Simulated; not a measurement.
# H_F (+1) in a 54-atom cell of KF (Fm-3m)

Aim: the structure, spin and electronic states of H_F in KF (Fm-3m) with charge +1. The model is a cell of 54 host atoms with 1 F taken out and 1 H put in.

Calculated with an electronic-structure code; plane-wave PAW DFT, PBEsol and HSE06; relaxation and single points of a defect supercell at fixed charge in a uniform background.

## (1) Starting point

The cell holds 54 atoms: 27 K, 26 F and 1 H. Cell: a = 11.262 Å, b = 11.262 Å, c = 11.262 Å, α = 60.0°, β = 60.0°, γ = 60.0°. It derives from KF (space group Fm-3m). Nearest the centre at fractional (0.500, 0.500, 0.500): H28 at 0.00 Å, K29 at 2.65 Å, K35 at 2.65 Å, K51 at 2.65 Å, K47 at 2.65 Å, K45 at 2.65 Å, K33 at 2.65 Å, F12 at 3.75 Å. The cell carries charge +1.

Structure file:

```xyz
54
Lattice="0.0000 7.9632 7.9632 7.9632 0.0000 7.9632 7.9632 7.9632 0.0000" Properties=species:S:1:pos:R:3 pbc="T T T"
K     0.0000    0.0000    0.0000
F     2.6544    2.6544    2.6544
K     2.6544    2.6544    0.0000
F     5.3088    5.3088    2.6544
K     5.3088    5.3088    0.0000
F     7.9632    7.9632    2.6544
K     2.6544    0.0000    2.6544
F     5.3088    2.6544    5.3088
K     5.3088    2.6544    2.6544
F     7.9632    5.3088    5.3088
K     7.9632    5.3088    2.6544
F    10.6177    7.9632    5.3088
K     5.3088    0.0000    5.3088
F     7.9632    2.6544    7.9632
K     7.9632    2.6544    5.3088
F    10.6177    5.3088    7.9632
K    10.6177    5.3088    5.3088
F    13.2721    7.9632    7.9632
K     0.0000    2.6544    2.6544
F     2.6544    5.3088    5.3088
K     2.6544    5.3088    2.6544
F     5.3088    7.9632    5.3088
K     5.3088    7.9632    2.6544
F     7.9632   10.6177    5.3088
K     2.6544    2.6544    5.3088
F     5.3088    5.3088    7.9632
K     5.3088    5.3088    5.3088
H     7.9632    7.9632    7.9632
K     7.9632    7.9632    5.3088
F    10.6177   10.6177    7.9632
K     5.3088    2.6544    7.9632
F     7.9632    5.3088   10.6177
K     7.9632    5.3088    7.9632
F    10.6177    7.9632   10.6177
K    10.6177    7.9632    7.9632
F    13.2721   10.6177   10.6177
K     0.0000    5.3088    5.3088
F     2.6544    7.9632    7.9632
K     2.6544    7.9632    5.3088
F     5.3088   10.6177    7.9632
K     5.3088   10.6177    5.3088
F     7.9632   13.2721    7.9632
K     2.6544    5.3088    7.9632
F     5.3088    7.9632   10.6177
K     5.3088    7.9632    7.9632
F     7.9632   10.6177   10.6177
K     7.9632   10.6177    7.9632
F    10.6177   13.2721   10.6177
K     5.3088    5.3088   10.6177
F     7.9632    7.9632   13.2721
K     7.9632    7.9632   10.6177
F    10.6177   10.6177   13.2721
K    10.6177   10.6177   10.6177
F    13.2721   13.2721   13.2721
```

Screening for the image-charge correction: ε∞ = 2.02, ε0 = 6.21, from a response run on this crystal (DFPT, PBEsol) at that run's own cell.

The cell's shortest repeat is 11.3 Å.

The total moment is held at 1 μB.

## (2) Relaxing the atoms, PBEsol

Each atom starts 0.05 Å or so off its site in a random direction: a symmetric start keeps its symmetry, and would miss off-centre moves and Jahn–Teller distortions. Forces are taken at one point at (¼, ¼, ¼). The cell holds 1 electron fewer than the neutral one, with a uniform background that keeps it neutral on the whole. The electron count is odd, so at least one spin is unpaired; this run locks the moment at 1 μB.

File qp1_M1.relax/input.yaml:

```yaml
crystal:
  lattice:
    - [0.0, 2.6544134, 2.6544134]
    - [2.6544134, 0.0, 2.6544134]
    - [2.6544134, 2.6544134, 0.0]
  atoms:
    - { symbol: K, position: [0.0, 0.0, 0.0] }
    - { symbol: F, position: [0.5, 0.5, 0.5] }
  supercell: [3, 3, 3]
  defects: [{ substitution: { at: 27, symbol: H } }]
total_charge: 1
basis:
  ecutwfc: 420
  xc_grid: 2
hamiltonian:
  xc: pbesol
  pseudopotentials: { kind: paw, paw: { folder: soft_1 }, xc_functional: pbe }
kpoints:
  mp_grid: { grid: [1, 1, 1], shift: [0.25, 0.25, 0.25] }
magnetization:
  spin_polarized: true
  initial_magnetization: 1
  spin_locking: { lock_magnetization: hard }
scf:
  occupations: { method: fixed }
  max_iter: 80
output:
  forces: true
  charged_corrections:
    epsilon: 2.02
    static_epsilon: 6.21
    defect_position: [0.5, 0.5, 0.5]
relax:
  f_tol: 0.02
  max_steps: 60
  random_displacement: { amplitude: 0.05, seed: 1192 }
checkpoint:
  write: "../qp1_M1.relax.run"
  compress: false
  write_wavefunctions: true
  write_every: 100000
```

The run is started by

```bash
$ dft run input.yaml --threads 4 --pin off --max-ram 14131MiB --backend cpu --events-out ev --progress --plain --runs-dir out
```

Numbers of over 12 decimals in the logs are rounded to 6 here.

Log:

```text
[... repeated set-up lines and file paths are left out, and long positions are rounded to six places ...]
Engine: dft, aarch64-unknown-linux-gnu
Pseudopotentials: kind: paw
Pseudopotential: K, paw, valence charge 9, recommended cutoff 420 eV (normal), soft_1/K.paw
Pseudopotential: F, paw, valence charge 7, recommended cutoff 420 eV (normal), soft_1/F.paw
Pseudopotential: H, paw, valence charge 1, recommended cutoff 420 eV (normal), soft_1/H.paw
Functional definition: PBEsol
  exchange = pbesol_x
  correlation = pbesol_c
Crystal: 54 atoms, lattice volume = 1009.949 Å³
Basis set: ecut = 420 eV, 19795 PW (Γ), exchange–correlation on 160×160×160 points (8 copies of the dense FFT grid, shifted against one another)
Bands: 267, of which v1, the nominal top of the filled ones, is band 213 counted from 1 (212 counted from 0)
Symmetry: 1 space group operations
k-points: 1
Non-local potential: K, projectors of the file, l = 0: 3, l = 1: 2, l = 2: 2
Non-local potential: F, projectors of the file, l = 0: 2, l = 1: 2, l = 2: 1
Non-local potential: H, projectors of the file, l = 0: 2, l = 1: 1
PAW form: soft (Blöchl's): semilocal exchange-correlation on the pseudo side does not see the compensation charge
PAW frozen core: K, regenerated for the run's functional, and the local potential with it (the file was generated under x = pbe(κ = 0.804, μ = 0.219515), c = pbe(β = 0.066725))
PAW frozen core: F, regenerated for the run's functional, and the local potential with it (the file was generated under x = pbe(κ = 0.804, μ = 0.219515), c = pbe(β = 0.066725))
PAW one-centre angular grid: K, 110 points (default); XC on 64 Gauss nodes
PAW one-centre angular grid: F, 110 points (default); XC on 64 Gauss nodes
PAW one-centre angular grid: H, 110 points (default); XC on 64 Gauss nodes
Initial density: superposition of atomic densities (chi_scale 0.1, normalization cell, long waves kept (reshape's long-wave potential 0.44 eV rms))
Starting moments: Σ|m| = 1 μB on 54 of 54 sites
Initial wavefunctions: pseudopotential atomic-orbital guess
Functional: x = pbesol(κ = 0.804, μ = 0.123457), c = pbesol(β = 0.046)
SCF iter   1: F=—  HF=-61926.990883 eV  |F-HF|=—  |Δ(HF+E_count)|=         —  Δρ=1.09e-1 (↑1.06e-1 ↓1.09e-1)  dr2=4.24e2  dr2_m=2.10e-1  M=1.000 μB ∫|m|=1.074 μB  β_m=0.30  ethr=3.10e-3  ⟨swp⟩=5.0  Hψ=1536  notcnv=0  defer=102
preconditioner: auto → Resta (q_TF=auto, 2.362 Å⁻¹)  ε∞=3.2  [insulator: Δε(μ)=0.038 eV  Ē_g=15.049 eV  n_scr=228 (ndim 8)  ℏωp=22.5 eV  f_vac=0.000  ε∞_Penn≈3.2]
spin=Collinear: Resta preconditioning applied to the charge; magnetization (m = ρ↑ − ρ↓) channel mixes plain (no charge-response kernel on spin).
SCF iter   2: F=—  HF=-61838.519148 eV  |F-HF|=—  |Δ(HF+E_count)|=    8.85e1  Δρ=2.43e-2 (↑1.99e-2 ↓2.43e-2)  dr2=2.80e1  dr2_m=3.25e-1  M=1.000 μB ∫|m|=1.080 μB  β_m=0.32  ethr=3.10e-3  ⟨swp⟩=4.0  Hψ=1175  notcnv=0  defer=100
SCF iter   3: F=—  HF=-61832.789868 eV  |F-HF|=—  |Δ(HF+E_count)|=    5.73e0  Δρ=1.75e-2 (↑1.32e-2 ↓1.75e-2)  dr2=1.18e1  dr2_m=2.24e-1  M=1.000 μB ∫|m|=1.096 μB  β_m=0.46  ethr=3.10e-3  ⟨swp⟩=2.5  Hψ=974  notcnv=0  defer=101
SCF iter   4: F=—  HF=-61831.538283 eV  |F-HF|=—  |Δ(HF+E_count)|=    1.25e0  Δρ=1.58e-2 (↑8.17e-3 ↓1.58e-2)  dr2=5.48e0  dr2_m=4.01e-1  M=1.000 μB ∫|m|=1.151 μB  β_m=0.48  ethr=2.77e-3  ⟨swp⟩=2.0  Hψ=898  notcnv=0  defer=102
SCF iter   5: F=—  HF=-61831.000781 eV  |F-HF|=—  |Δ(HF+E_count)|=   5.38e-1  Δρ=9.20e-3 (↑4.44e-3 ↓9.20e-3)  dr2=1.70e0  dr2_m=1.78e-1  M=1.000 μB ∫|m|=1.110 μB  β_m=0.69  ethr=1.29e-3  ⟨swp⟩=2.5  Hψ=880  notcnv=0  defer=103
SCF iter   6: F=—  HF=-61831.124989 eV  |F-HF|=—  |Δ(HF+E_count)|=   1.24e-1  Δρ=4.48e-3 (↑2.46e-3 ↓4.48e-3)  dr2=4.13e-1  dr2_m=2.95e-2  M=1.000 μB ∫|m|=1.073 μB  β_m=0.65  ethr=4.01e-4  ⟨swp⟩=2.5  Hψ=910  notcnv=0  defer=103
SCF iter   7: F=—  HF=-61831.109965 eV  |F-HF|=—  |Δ(HF+E_count)|=   1.50e-2  Δρ=1.94e-3 (↑1.13e-3 ↓1.94e-3)  dr2=1.00e-1  dr2_m=9.02e-3  M=1.000 μB ∫|m|=1.056 μB  β_m=0.70  ethr=9.71e-5  ⟨swp⟩=3.0  Hψ=849  notcnv=0  defer=105
SCF iter   8: F=—  HF=-61831.119491 eV  |F-HF|=—  |Δ(HF+E_count)|=   9.53e-3  Δρ=7.72e-4 (↑4.08e-4 ↓7.72e-4)  dr2=1.40e-2  dr2_m=8.22e-4  M=1.000 μB ∫|m|=1.041 μB  β_m=0.73  ethr=2.36e-5  ⟨swp⟩=3.5  Hψ=786  notcnv=0  defer=105
SCF iter   9: F=—  HF=-61831.120036 eV  |F-HF|=—  |Δ(HF+E_count)|=   5.45e-4  Δρ=6.45e-4 (↑2.91e-4 ↓6.45e-4)  dr2=6.40e-3  dr2_m=5.69e-4  M=1.000 μB ∫|m|=1.039 μB  β_m=0.62  ethr=3.30e-6  ⟨swp⟩=2.0  Hψ=928  notcnv=0  defer=105
SCF iter  10: F=—  HF=-61831.120719 eV  |F-HF|=—  |Δ(HF+E_count)|=   6.83e-4  Δρ=2.48e-4 (↑1.08e-4 ↓2.48e-4)  dr2=1.13e-3  dr2_m=1.41e-4  M=1.000 μB ∫|m|=1.037 μB  β_m=0.72  ethr=1.50e-6  ⟨swp⟩=2.0  Hψ=787  notcnv=0  defer=105
SCF iter  11: F=—  HF=-61831.120753 eV  |F-HF|=—  |Δ(HF+E_count)|=   3.41e-5  Δρ=1.58e-4 (↑1.05e-4 ↓1.58e-4)  dr2=4.52e-4  dr2_m=2.13e-5  M=1.000 μB ∫|m|=1.037 μB  β_m=0.64  ethr=2.66e-7  ⟨swp⟩=2.5  Hψ=803  notcnv=0  defer=105
SCF iter  12: F=—  HF=-61831.120700 eV  |F-HF|=—  |Δ(HF+E_count)|=   5.33e-5  Δρ=8.06e-5 (↑4.19e-5 ↓8.06e-5)  dr2=1.25e-4  dr2_m=8.24e-6  M=1.000 μB ∫|m|=1.037 μB  β_m=0.62  ethr=1.06e-7  ⟨swp⟩=2.5  Hψ=799  notcnv=0  defer=105
SCF iter  13: F=—  HF=-61831.120689 eV  |F-HF|=—  |Δ(HF+E_count)|=   1.03e-5  Δρ=3.17e-5 (↑1.86e-5 ↓3.17e-5)  dr2=2.91e-5  dr2_m=2.44e-6  M=1.000 μB ∫|m|=1.037 μB  β_m=0.66  ethr=2.94e-8  ⟨swp⟩=2.0  Hψ=786  notcnv=0  defer=105
SCF iter  14: F=-61831.120691 eV  HF=-61831.120693 eV  |F-HF|=2.67e-6  |Δ(HF+E_count)|=   4.05e-6  Δρ=1.28e-5 (↑9.98e-6 ↓1.28e-5)  dr2=4.95e-6  dr2_m=6.57e-8  M=1.000 μB ∫|m|=1.037 μB  ethr=2.35e-9  ⟨swp⟩=3.0  Hψ=1319  notcnv=0
SCF 1 converged in 14 iterations: F = -61831.120691 eV  dr2 = 4.95e-6
  greatest PAW one-centre occupation: 0.987 electrons in one spin orbital (limit 2), on the K atom at site 34 (counted from 0), in its partial waves of l = 0
relax step   1: F+E_penalty+E_count = -61831.12069065 eV  Δ(F+E_penalty+E_count) = +0.000e0 eV  max|allowed force component| = 8.200e-1 eV/Å  Δτ_max = 0.0000 Å  (14 SCF iters, dr2 threshold 1.00e-5 eV, accepted)
[... the SCF cycles and remarks between the steps are left out from here to the last step ...]
relax step   2: F+E_penalty+E_count = -61831.92340514 eV  Δ(F+E_penalty+E_count) = -8.027e-1 eV  max|allowed force component| = 1.425e-1 eV/Å  Δτ_max = 0.1949 Å  (8 SCF iters, dr2 threshold 4.20e-5 eV, accepted)
relax step   3: F+E_penalty+E_count = -61831.97800210 eV  Δ(F+E_penalty+E_count) = -5.460e-2 eV  max|allowed force component| = 4.945e-2 eV/Å  Δτ_max = 0.0606 Å  (7 SCF iters, dr2 threshold 1.27e-6 eV, accepted)
SCF iter   1: F=—  HF=-61831.982815 eV  |F-HF|=—  |Δ(HF+E_count)|=         —  Δρ=1.05e-3 (↑1.05e-3 ↓1.02e-3)  dr2=2.83e-2  dr2_m=8.18e-4  M=1.000 μB ∫|m|=1.023 μB  β_m=0.30  ethr=1.02e-4  ⟨swp⟩=4.5  Hψ=1073  notcnv=0  defer=105
SCF iter   2: F=—  HF=-61831.979787 eV  |F-HF|=—  |Δ(HF+E_count)|=   3.03e-3  Δρ=6.92e-4 (↑6.92e-4 ↓6.64e-4)  dr2=1.15e-2  dr2_m=4.30e-4  M=1.000 μB ∫|m|=1.022 μB  β_m=0.56  ethr=6.65e-6  ⟨swp⟩=2.5  Hψ=811  notcnv=0  defer=105
SCF iter   3: F=—  HF=-61831.983041 eV  |F-HF|=—  |Δ(HF+E_count)|=   3.25e-3  Δρ=1.13e-4 (↑1.13e-4 ↓1.08e-4)  dr2=1.99e-4  dr2_m=1.59e-5  M=1.000 μB ∫|m|=1.022 μB  β_m=0.71  ethr=2.70e-6  ⟨swp⟩=3.0  Hψ=774  notcnv=0  defer=105
SCF iter   4: F=—  HF=-61831.983713 eV  |F-HF|=—  |Δ(HF+E_count)|=   6.71e-4  Δρ=4.89e-5 (↑4.89e-5 ↓4.86e-5)  dr2=6.60e-5  dr2_m=1.13e-6  M=1.000 μB ∫|m|=1.022 μB  β_m=0.65  ethr=4.67e-8  ⟨swp⟩=2.5  Hψ=939  notcnv=0  defer=103
SCF iter   5: F=—  HF=-61831.985197 eV  |F-HF|=—  |Δ(HF+E_count)|=   1.48e-3  Δρ=1.63e-5 (↑1.33e-5 ↓1.63e-5)  dr2=1.31e-5  dr2_m=6.02e-7  M=1.000 μB ∫|m|=1.022 μB  β_m=0.82  ethr=1.55e-8  ⟨swp⟩=2.0  Hψ=857  notcnv=0  defer=103
SCF iter   6: F=—  HF=-61831.985217 eV  |F-HF|=—  |Δ(HF+E_count)|=   2.01e-5  Δρ=6.16e-6 (↑6.16e-6 ↓5.57e-6)  dr2=1.83e-6  dr2_m=1.30e-7  M=1.000 μB ∫|m|=1.022 μB  β_m=0.91  ethr=3.09e-9  ⟨swp⟩=3.0  Hψ=810  notcnv=0  defer=103
SCF iter   7: F=—  HF=-61831.985221 eV  |F-HF|=—  |Δ(HF+E_count)|=   3.53e-6  Δρ=2.64e-6 (↑2.64e-6 ↓2.18e-6)  dr2=2.00e-7  dr2_m=7.39e-9  M=1.000 μB ∫|m|=1.022 μB  β_m=0.94  ethr=4.31e-10  ⟨swp⟩=3.0  Hψ=850  notcnv=0  defer=103
SCF iter   8: F=—  HF=-61831.985221 eV  |F-HF|=—  |Δ(HF+E_count)|=   1.44e-7  Δρ=2.08e-6 (↑2.07e-6 ↓2.08e-6)  dr2=1.06e-7  dr2_m=1.40e-10  M=1.000 μB ∫|m|=1.022 μB  β_m=0.80  ethr=2.35e-11  ⟨swp⟩=4.0  Hψ=1394  notcnv=0
SCF iter   9: F=-61831.985221 eV  HF=-61831.985221 eV  |F-HF|=5.77e-9  |Δ(HF+E_count)|=   1.61e-8  Δρ=6.14e-7 (↑6.03e-7 ↓6.14e-7)  dr2=9.93e-9  dr2_m=7.46e-11  M=1.000 μB ∫|m|=1.022 μB  ethr=2.35e-11  ⟨swp⟩=3.0  Hψ=1330  notcnv=0
SCF 4 converged in 9 iterations: F = -61831.985221 eV  dr2 = 9.93e-9
relax step   4: F+E_penalty+E_count = -61831.98522107 eV  Δ(F+E_penalty+E_count) = -7.219e-3 eV  max|allowed force component| = 3.182e-3 eV/Å  Δτ_max = 0.0198 Å  (9 SCF iters, accepted)
NSCF: frozen V_eff on 1 k-points
the search or the solves at the SCF's close seem to have found levels that the self-consistency loop had missed (the run counts 2). By its estimate they hold under 1e-12 electrons; where the run keeps them, the occupations were computed again with them
SCF converged after 9 iterations
Stability checked in part: among states of this total moment the steps that led to this state did not find it unstable. No probe was made; neither looks for a lower state of another moment (fixed_total_moment; see scf.lower_state_search)
Magnetization: 1.0000 μB (213.0000 up, 212.0000 down)
Absolute magnetization: 1.0222 μB (∫|ρ↑−ρ↓|, with the PAW one-centre terms)
Spin contamination: 0.0008 ħ² per cell (⟨S²⟩ above its minimum at these occupations)
Per-site moments (μB) at R_I (Å): [(0.000138374, 1.081410), (-6.137995361080935e-8, 1.091864), (1.4687089921816965e-5, 1.092006), [... 51 left out ...]
Free energy (F): -61831.985221 eV
Harris-Foulkes:  -61831.985221 eV  (|F-HF|=5.77e-9)
Internal energy: -61831.985221 eV  (E = F + TS)
E sigma→0 (E₀):  -61831.985221 eV
Fermi energy:    1.509102 (↑ 1.508495, ↓ 1.509102) eV
--- Per-component energies (eV) ---
  E_band       = -3296.081664
  E_kinetic    = 12042.441448
  E_local      = -29842.955664  (includes V_loc(G=0)·N_el)
  E_nonlocal   = 2636.340415
  E_hartree    = 10786.768143
  E_xc         = -5616.037855
  E_vxc        = -7020.734813  (∫ρ·V_xc dr)
  E_paw        = -25717.549541  (= ΣΔE_a)
  E_vpaw       = -2684.725652  (= ΣTr[D̂ρ^β])
  E_aug_tail   = 0.017243  (compensation charges beyond the density's cutoff)
  E_ewald      = -26125.025823
  E_core_change = 4.016412  (= ΣΔE_core)
  E_smearing   = -0.000000  (= −TS)
  E_closure    = 0.000000  (closes the sum)
  E_deformation_potential = 12.996011  (in the stress; not in F)
  Σ components = -61831.985221   (vs F -61831.985221, Δ=0.00e0)
--- Forces (eV/Å), atoms counted from 1 ---
  atom   1  K      0.00002071    -0.00055327     0.00042143
  atom   2  F      0.00056817     0.00072925     0.00080820
  [... 9 atoms left out ...]
  atom  12  F     -0.00067197    -0.00082702    -0.00032641
  [... 15 atoms left out ...]
  atom  28  H     -0.00318263     0.00068769     0.00028553
  atom  29  K      0.00002708    -0.00026968     0.00051191
  atom  30  F      0.00080499     0.00133157    -0.00007597
  [... 1 atom left out ...]
  atom  32  F     -0.00077080    -0.00101597    -0.00027009
  atom  33  K     -0.00039586    -0.00098889     0.00007085
  [... 1 atom left out ...]
  atom  35  K      0.00143824     0.00143129    -0.00070037
  [... 9 atoms left out ...]
  atom  45  K      0.00073664     0.00116188     0.00121205
  [... 1 atom left out ...]
  atom  47  K      0.00055004     0.00108534     0.00041205
  [... 3 atoms left out ...]
  atom  51  K      0.00001003    -0.00056135     0.00029458
  [... 3 atoms left out ...]
  max |Σ_I F_I| component: 3.08e-5 eV/Å
--- Charged-cell corrections in eV (Makov–Payne, q = +1.000 e, ε = 6.210) ---
  F (periodic)     = -61831.985221  (uncorrected; the corrections below are reported, never added to it)
  E_corr1          = +0.333762  (monopole, q²α_M/2εL)
  F Makov-Payne    = -61831.651459  (F + E_corr1; no measured alignment; for a localised charge, not one spread in a band: unchecked)
  no potential alignment in this run, which stands beside a crystal: run the host's input off dft write-host-input, and read the two finished runs by dft place-levels (neither reads a slab, a wire or a sheet, whose cell leaves a vacuum)
--- Band table (eV) ---
  k-point 0 ↑: bands = ["-24.5710", "-24.5521", "-24.5501", "-24.5499", [... 259 left out ...] "11.9409", "11.9411", "11.9460", "12.0945"]
  k-point 0 ↓: bands = ["-24.5659", "-24.5471", "-24.5451", "-24.5449", [... 259 left out ...] "11.9626", "11.9628", "12.0716", "12.1182"]
--- Relaxed structure (4 steps of the walk, 4 accepted, 0 SCFs on fresh bases) ---
  F+E_penalty+E_count = -61831.98522107 eV   max|allowed force component| = 3.182e-3 eV/Å
  atoms:
    - { symbol: K, position: [0.000228, 0.000406, -0.000238] }
    - { symbol: F, position: [0.166512, 0.166631, 0.165887] }
    [... 9 atoms left out ...]
    - { symbol: F, position: [0.173119, 0.500506, 0.826857] }
    [... 15 atoms left out ...]
    - { symbol: H, position: [0.499240, 0.501198, 0.500377] }
    - { symbol: K, position: [0.320702, 0.321034, 0.679281] }
    - { symbol: F, position: [0.500270, 0.500504, 0.826599] }
    [... 1 atom left out ...]
    - { symbol: F, position: [0.500301, 0.827529, 0.172683] }
    - { symbol: K, position: [0.320828, 0.679940, 0.320285] }
    [... 1 atom left out ...]
    - { symbol: K, position: [0.320703, 0.680022, 0.679092] }
    [... 9 atoms left out ...]
    - { symbol: K, position: [0.679506, 0.321081, 0.320355] }
    [... 1 atom left out ...]
    - { symbol: K, position: [0.679667, 0.321040, 0.679024] }
    [... 3 atoms left out ...]
    - { symbol: K, position: [0.679718, 0.679772, 0.320356] }
    [... 3 atoms left out ...]
```

The job ended after 1.9 min (4 threads of Arm Neoverse V1, shared host; peak memory 3 GiB; 7.4 min of CPU time).

Step by step:

```
step  energy less that of the first step (eV)  largest force component (eV/Å)
   1                                   0.0000                          0.8200
   2                                  -0.8027                          0.1425
   3                                  -0.8573                          0.0495
   4                                  -0.8645                          0.0032
```

The atoms that moved most (Å, from the sites as typed, ahead of the random displacement, the mean shift of all atoms taken out):

```
atom      dx      dy      dz  length
 K29   0.001   0.000  -0.204   0.204
 K35   0.204  -0.001   0.000   0.204
 K33   0.000  -0.203   0.001   0.203
 K51  -0.001   0.001   0.203   0.203
 K45  -0.202  -0.001  -0.001   0.202
 K47  -0.001   0.202   0.000   0.202
 F30  -0.051  -0.051   0.001   0.072
 F22   0.051   0.000   0.049   0.071
```

The largest force component ends at 0.0032 eV/Å, within the tolerance of 0.02 eV/Å. The energy fell by 0.86 eV, counted from the randomly displaced start.

Neighbours of H28 at the end:

```
atom  distance (Å)
 K35         2.847
 K33         2.855
 K29         2.856
 K51         2.859
 K47         2.859
 K45         2.868
 F16         3.674
 F12         3.675
 F30         3.676
 F34         3.677
 F10         3.679
 F32         3.683
 F24         3.683
 F46         3.688
 F22         3.689
 F26         3.690
```

[end of part 1 of 3]

[Logs are printed without paths, hosts, clocks, repeated set-up lines and the standing remarks that a program may print on its own settings, such as how far it seeks lower states.]

[Hosts, paths, dates, database ids (printed as entryN), source tags and the programs' standing remarks are cut or masked in the printed files.]

[A defect's name tells the site on which it was built; relaxed atoms can leave that site.]

[For some hosts the program warned that the k-mesh of the response run may be too coarse for force constants and the static dielectric constant; such warnings are not shown here.]
